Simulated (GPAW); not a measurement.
# Near-edge structure at the Na K edge of NaHF2 (R-3m), part 2 of 2

Aim: the near-edge shape at the Na K edge of NaHF2 (R-3m), and what the core hole does to it.

GPAW 26.7.0; X-ray absorption from dipole matrix elements to empty bands, plane-wave PAW LDA.

So far. Step 6 (Excitation energy, Na atom 1): The total-energy difference is 1077.33 eV. With the free-atom term of -11.92 eV for this edge, the photon energy is 1065.40 eV. Step 7 (Spectrum with HCH, Na atom 1): Against the first run the r.m.s. difference is 37 %. Another feature, at 12.0 eV (2.67), becomes the highest below 16 eV; the one at 4.7 eV (2.00) is now at 5.1 eV (1.13).

### 8. Reference energy of the cell

The cell and mesh change for the next run, so it gets a reference energy of its own.

Contents of scf.py:

```python
import numpy as np
from ase import Atoms
from ase.parallel import parprint, paropen
from gpaw import GPAW, PW, FermiDirac, Mixer, MixerDif, setup_paths
from gpaw.test import gen
setup_paths.insert(0, '.')
gen('Na', name='nch1s', xcname='LDA', corehole=(1, 0, 0), write_xml=True)
from gpaw.mpi import world
world.barrier()

atoms = Atoms('NaF2H',
    cell=[[-3.474, 0, 0],
     [1.737, -3.00857225, 0],
     [1.737, 1.00285742, 4.58333333]],
    scaled_positions=[[0, 0, 0],
     [0.1648, 0.5824, 0.7472],
     [0.8352, 0.4176, 0.2528],
     [0, 0.5, 0.5]],
    pbc=True)
atoms.calc = calc = GPAW(legacy_gpaw=True, mode=PW(500, force_complex_dtype=True), xc='LDA', setups={0: 'nch1s'},
    kpts={'size': (6, 6, 6), 'gamma': True}, occupations=FermiDirac(0.02),
    charge=0, mixer=Mixer(0.1, 5, 50), maxiter=150,
    convergence={'density': 0.0001, 'eigenstates': 1e-6}, txt='scf.txt')
energy = atoms.get_potential_energy() + calc.get_reference_energy()
ef = calc.get_fermi_level()
out = dict(energy=energy, fermi=ef, forces=atoms.get_forces().tolist())
parprint(f'all-electron energy {energy:.4f} eV, Fermi level {ef:.4f} eV')
ev = np.array([[calc.get_eigenvalues(k, s) for k in range(len(calc.get_ibz_k_points()))] for s in range(calc.get_number_of_spins())])
out['homo'], out['lumo'], out['counts'] = ev[ev < ef].max(), ev[ev > ef].min(), sorted(set((ev < ef).sum((0, 2)).tolist()))
out['filled'] = (ev[:, 0] < ef).sum(1).tolist()
import json
with paropen('out.json', 'w') as f:
    json.dump(out, f)
```

Command:

```sh
$ OMP_NUM_THREADS=1 mpirun -n 4 gpaw python scf.py
```

It took 13 s on 4 MPI ranks of Intel Xeon Platinum 8488C (Sapphire Rapids), shared host; peak memory 0.2 GiB; 52 s of CPU time.

### 9. Spectrum with FCH, Na atom 1

A smaller cell brings the holes closer; here they are 3.5 Å apart.

Changed against the first core-hole run: supercell atoms from 16 to 4; the field's mesh follows (3×3×3 to 6×6×6).

Contents of xas.py:

```python
import numpy as np
from ase import Atoms
from ase.parallel import parprint, paropen
from gpaw import GPAW, PW, FermiDirac, Mixer, MixerDif, setup_paths
from gpaw.test import gen
setup_paths.insert(0, '.')
gen('Na', name='fch1s', xcname='LDA', corehole=(1, 0, 1), write_xml=True)
from gpaw.mpi import world
world.barrier()

atoms = Atoms('NaF2H',
    cell=[[-3.474, 0, 0],
     [1.737, -3.00857225, 0],
     [1.737, 1.00285742, 4.58333333]],
    scaled_positions=[[0, 0, 0],
     [0.1648, 0.5824, 0.7472],
     [0.8352, 0.4176, 0.2528],
     [0, 0.5, 0.5]],
    pbc=True)
atoms.calc = calc = GPAW(legacy_gpaw=True, mode=PW(500, force_complex_dtype=True), xc='LDA', setups={0: 'fch1s'},
    kpts={'size': (6, 6, 6), 'gamma': True}, occupations=FermiDirac(0.02),
    charge=0, mixer=Mixer(0.1, 5, 50), maxiter=150,
    convergence={'density': 0.0001, 'eigenstates': 1e-6}, txt='scf.txt')
energy = atoms.get_potential_energy() + calc.get_reference_energy()
ef = calc.get_fermi_level()
out = dict(energy=energy, fermi=ef, forces=atoms.get_forces().tolist())
parprint(f'all-electron energy {energy:.4f} eV, Fermi level {ef:.4f} eV')
ev = np.array([[calc.get_eigenvalues(k, s) for k in range(len(calc.get_ibz_k_points()))] for s in range(calc.get_number_of_spins())])
out['homo'], out['lumo'], out['counts'] = ev[ev < ef].max(), ev[ev > ef].min(), sorted(set((ev < ef).sum((0, 2)).tolist()))
out['filled'] = (ev[:, 0] < ef).sum(1).tolist()

from ase.units import Ha
from gpaw.xas import dipole_matrix_elements
nb = int(calc.get_number_of_electrons() / 2) + 32
top = nb
nscf = calc.fixed_density(kpts={'size': (8, 8, 8), 'gamma': True},
    convergence={'eigenstates': 1.0}, txt='nscf.txt')
nscf.diagonalize_full_hamiltonian(nbands=nb)
cell = atoms.cell.array
ops = [cell.T @ U.T @ np.linalg.inv(cell.T) for U in nscf.wfs.kd.symmetry.op_scc]
filled = [11]  # bands filled in the ground state, by spin
E = np.arange(-6, 34, 0.1)
fwhm = np.interp(E, [4, 25], [0.9, 3.5])
Y, X, zero, highest = 0, 0, 1e9, 1e9
for spin in range(nscf.get_number_of_spins()):
    wfs = nscf.wfs
    mine = wfs.bd.get_slice()  # this rank's bands
    A = dipole_matrix_elements(wfs.setups[0])
    eps = np.zeros((wfs.kd.nibzkpts, nb))
    d = np.zeros((3, A.shape[1], wfs.kd.nibzkpts, nb), complex)
    for kpt in wfs.kpt_u:
        if kpt.s == spin and 0 in kpt.P_ani:
            eps[kpt.k, mine] = kpt.eps_n * Ha
            d[:, :, kpt.k, mine] = (kpt.weight * wfs.nspins / 2) ** 0.5 * np.inner(A, kpt.P_ani[0])
    world.sum(eps)
    world.sum(d)
    T = np.einsum('amkn,bmkn->abkn', d, d.conj()).real
    T = sum(np.einsum('ai,ijkn,bj->abkn', R, T, R) for R in ops) / len(ops)
    empty = np.ones_like(eps, bool) & (np.arange(nb) >= filled[spin])
    zero, highest = min(zero, eps[empty].min()), min(highest, eps[:, top - 1].min())
    lines = [(eps, T, empty)] if spin == 0 else lines + [(eps, T, empty)]
for eps, T, empty in lines:
    f = np.einsum('aakn->akn', T).reshape(3, -1)
    x = eps.ravel() - zero
    w = np.interp(x, E, fwhm) / 2.35482
    g = np.exp(-0.5 * ((E[:, None] - x) / w) ** 2) / (w * (2 * np.pi) ** 0.5)
    Y = Y + (f * empty.ravel()) @ g.T
    X = X + (f * ~empty.ravel()) @ g.T
out.update(E=E.round(2).tolist(), xas=Y.tolist(), xes=X.tolist(), zero=zero, valid=highest - zero, nk=len(eps), nb=nb)
for i in range(0, len(E), 10):
    parprint(f'{E[i]:7.2f}', *(f'{v:10.3e}' for v in Y[:, i]))
import json
with paropen('out.json', 'w') as f:
    json.dump(out, f)
```

Command:

```sh
$ OMP_NUM_THREADS=1 mpirun -n 4 gpaw python xas.py
```

Elapsed: 2.7 min, on 4 MPI ranks; peak memory 0.39 GiB.

These settings depart from the first run's and aren't meant as converged.

Against the first run the r.m.s. difference is 40 %. Another feature, at 10.9 eV (2.88), becomes the highest below 16 eV; the one at 4.7 eV is gone.

```csv
E (eV),first run,this run
-2.0,0.00,0.00
-0.5,0.00,0.00
1.0,0.05,0.03
2.5,0.54,0.19
4.0,1.67,0.60
5.5,1.53,1.13
7.0,1.78,1.70
8.5,1.28,1.37
10.0,1.47,2.19
11.5,1.89,2.53
13.0,0.95,1.11
14.5,0.47,0.50
16.0,0.41,0.49
17.5,0.48,0.70
19.0,0.59,0.69
20.5,0.61,0.53
22.0,0.55,0.49
23.5,0.43,0.49
25.0,0.34,0.47
26.5,0.30,0.42
28.0,0.33,0.41
29.5,0.38,0.42
31.0,0.39,0.42
```

### 10. What the core hole does

Both curves are counted from their own zero, so only the shift of weight within the empty states shows.

```csv
E (eV),no hole,FCH
-2.0,0.00,0.00
-1.0,0.00,0.00
0.0,0.00,0.01
1.0,0.06,0.05
2.0,0.17,0.16
3.0,0.25,0.86
4.0,0.49,1.67
5.0,0.66,1.88
6.0,0.79,1.56
7.0,1.00,1.78
8.0,1.12,1.48
9.0,0.97,1.13
10.0,0.90,1.47
11.0,1.28,1.88
12.0,2.49,1.71
13.0,2.99,0.95
14.0,1.93,0.55
15.0,1.06,0.44
16.0,0.79,0.41
17.0,0.77,0.44
18.0,0.83,0.52
19.0,0.93,0.59
20.0,1.01,0.61
21.0,1.02,0.60
22.0,0.94,0.55
23.0,0.81,0.47
24.0,0.70,0.39
25.0,0.63,0.34
26.0,0.57,0.31
27.0,0.52,0.30
28.0,0.51,0.33
29.0,0.50,0.36
30.0,0.49,0.39
31.0,0.47,0.39
32.0,0.46,0.39
```

With each curve scaled to its own mean, the area from −2 to 6 eV with the hole is 5.4 against 2.0, and the centre of weight from −1 to 20 eV moves by -2.6 eV: the hole pulls the absorber's empty states down.

### 11. Results

- absorber and edge: Na K, atom 1 of the ground-state input (counted from 1)
- surroundings: 6 F at 2.32 Å (distorted octahedral, site symmetry -3m)
- highest intensity below 16 eV: 4.7 eV above the zero, height 2.00
- photon energy of the zero, with the added terms: 1064.6 eV (raw 1076.5 eV; LDA puts this hole about 6 eV below PBE, itself good to a few eV)

**Reading.** The Na K edge of atom 1, with 6 F at 2.32 Å (distorted octahedral, site symmetry -3m), has its highest intensity of the first 16 eV at 4.7 eV above the zero, near 1069 eV in photon energy (LDA puts this hole about 6 eV below PBE, itself good to a few eV), 2.0 times the mean level of the first 20 eV (Gaussian full width 0.9 eV up to 4 eV, rising linearly to 3.5 eV at 25 eV). With each curve scaled to its own mean, the area from −2 to 6 eV with the hole is 5.4 against 2.0, and the centre of weight from −1 to 20 eV moves by -2.6 eV: the hole pulls the absorber's empty states down. The neutral-cell energy lies +0.8 eV from the charged-cell zero, a gap made of the charged-cell error and of where the added electron settles. Changing the core hole from full to half alters the shape by 37 % r.m.s., so the choice matters here. A cell with holes 3.5 Å apart changes the curve by 40 % r.m.s. (39 % after the best shift). At the Na K edge of atom 1 polarisation matters most near 11.4 eV, where the curves differ by 1.2 on this scale. The holes are only 6.1 Å apart, so the shape is probably not converged with cell size; no larger cell was run here. The mesh is coarse (0.28 Å⁻¹ between points), so small maxima may be mesh ripples. The structure is a published determination, not relaxed.

[Logs are printed without paths, hosts, clocks, repeated set-up lines and the standing remarks that a program may print on its own settings, such as how far it seeks lower states.]

[Hosts, paths, dates, database ids (printed as entryN), source tags and the programs' standing remarks are cut or masked in the printed files.]

[Lists of maxima count a maximum above −3 eV only where it reaches 4 % of the highest in the window and stands out from its surroundings by 2 % of it (1.5 % where it reaches 55 %); shoulders and weaker maxima are passed over, and of the rest the first, up to two pre-edge ones and the few strongest are named.]
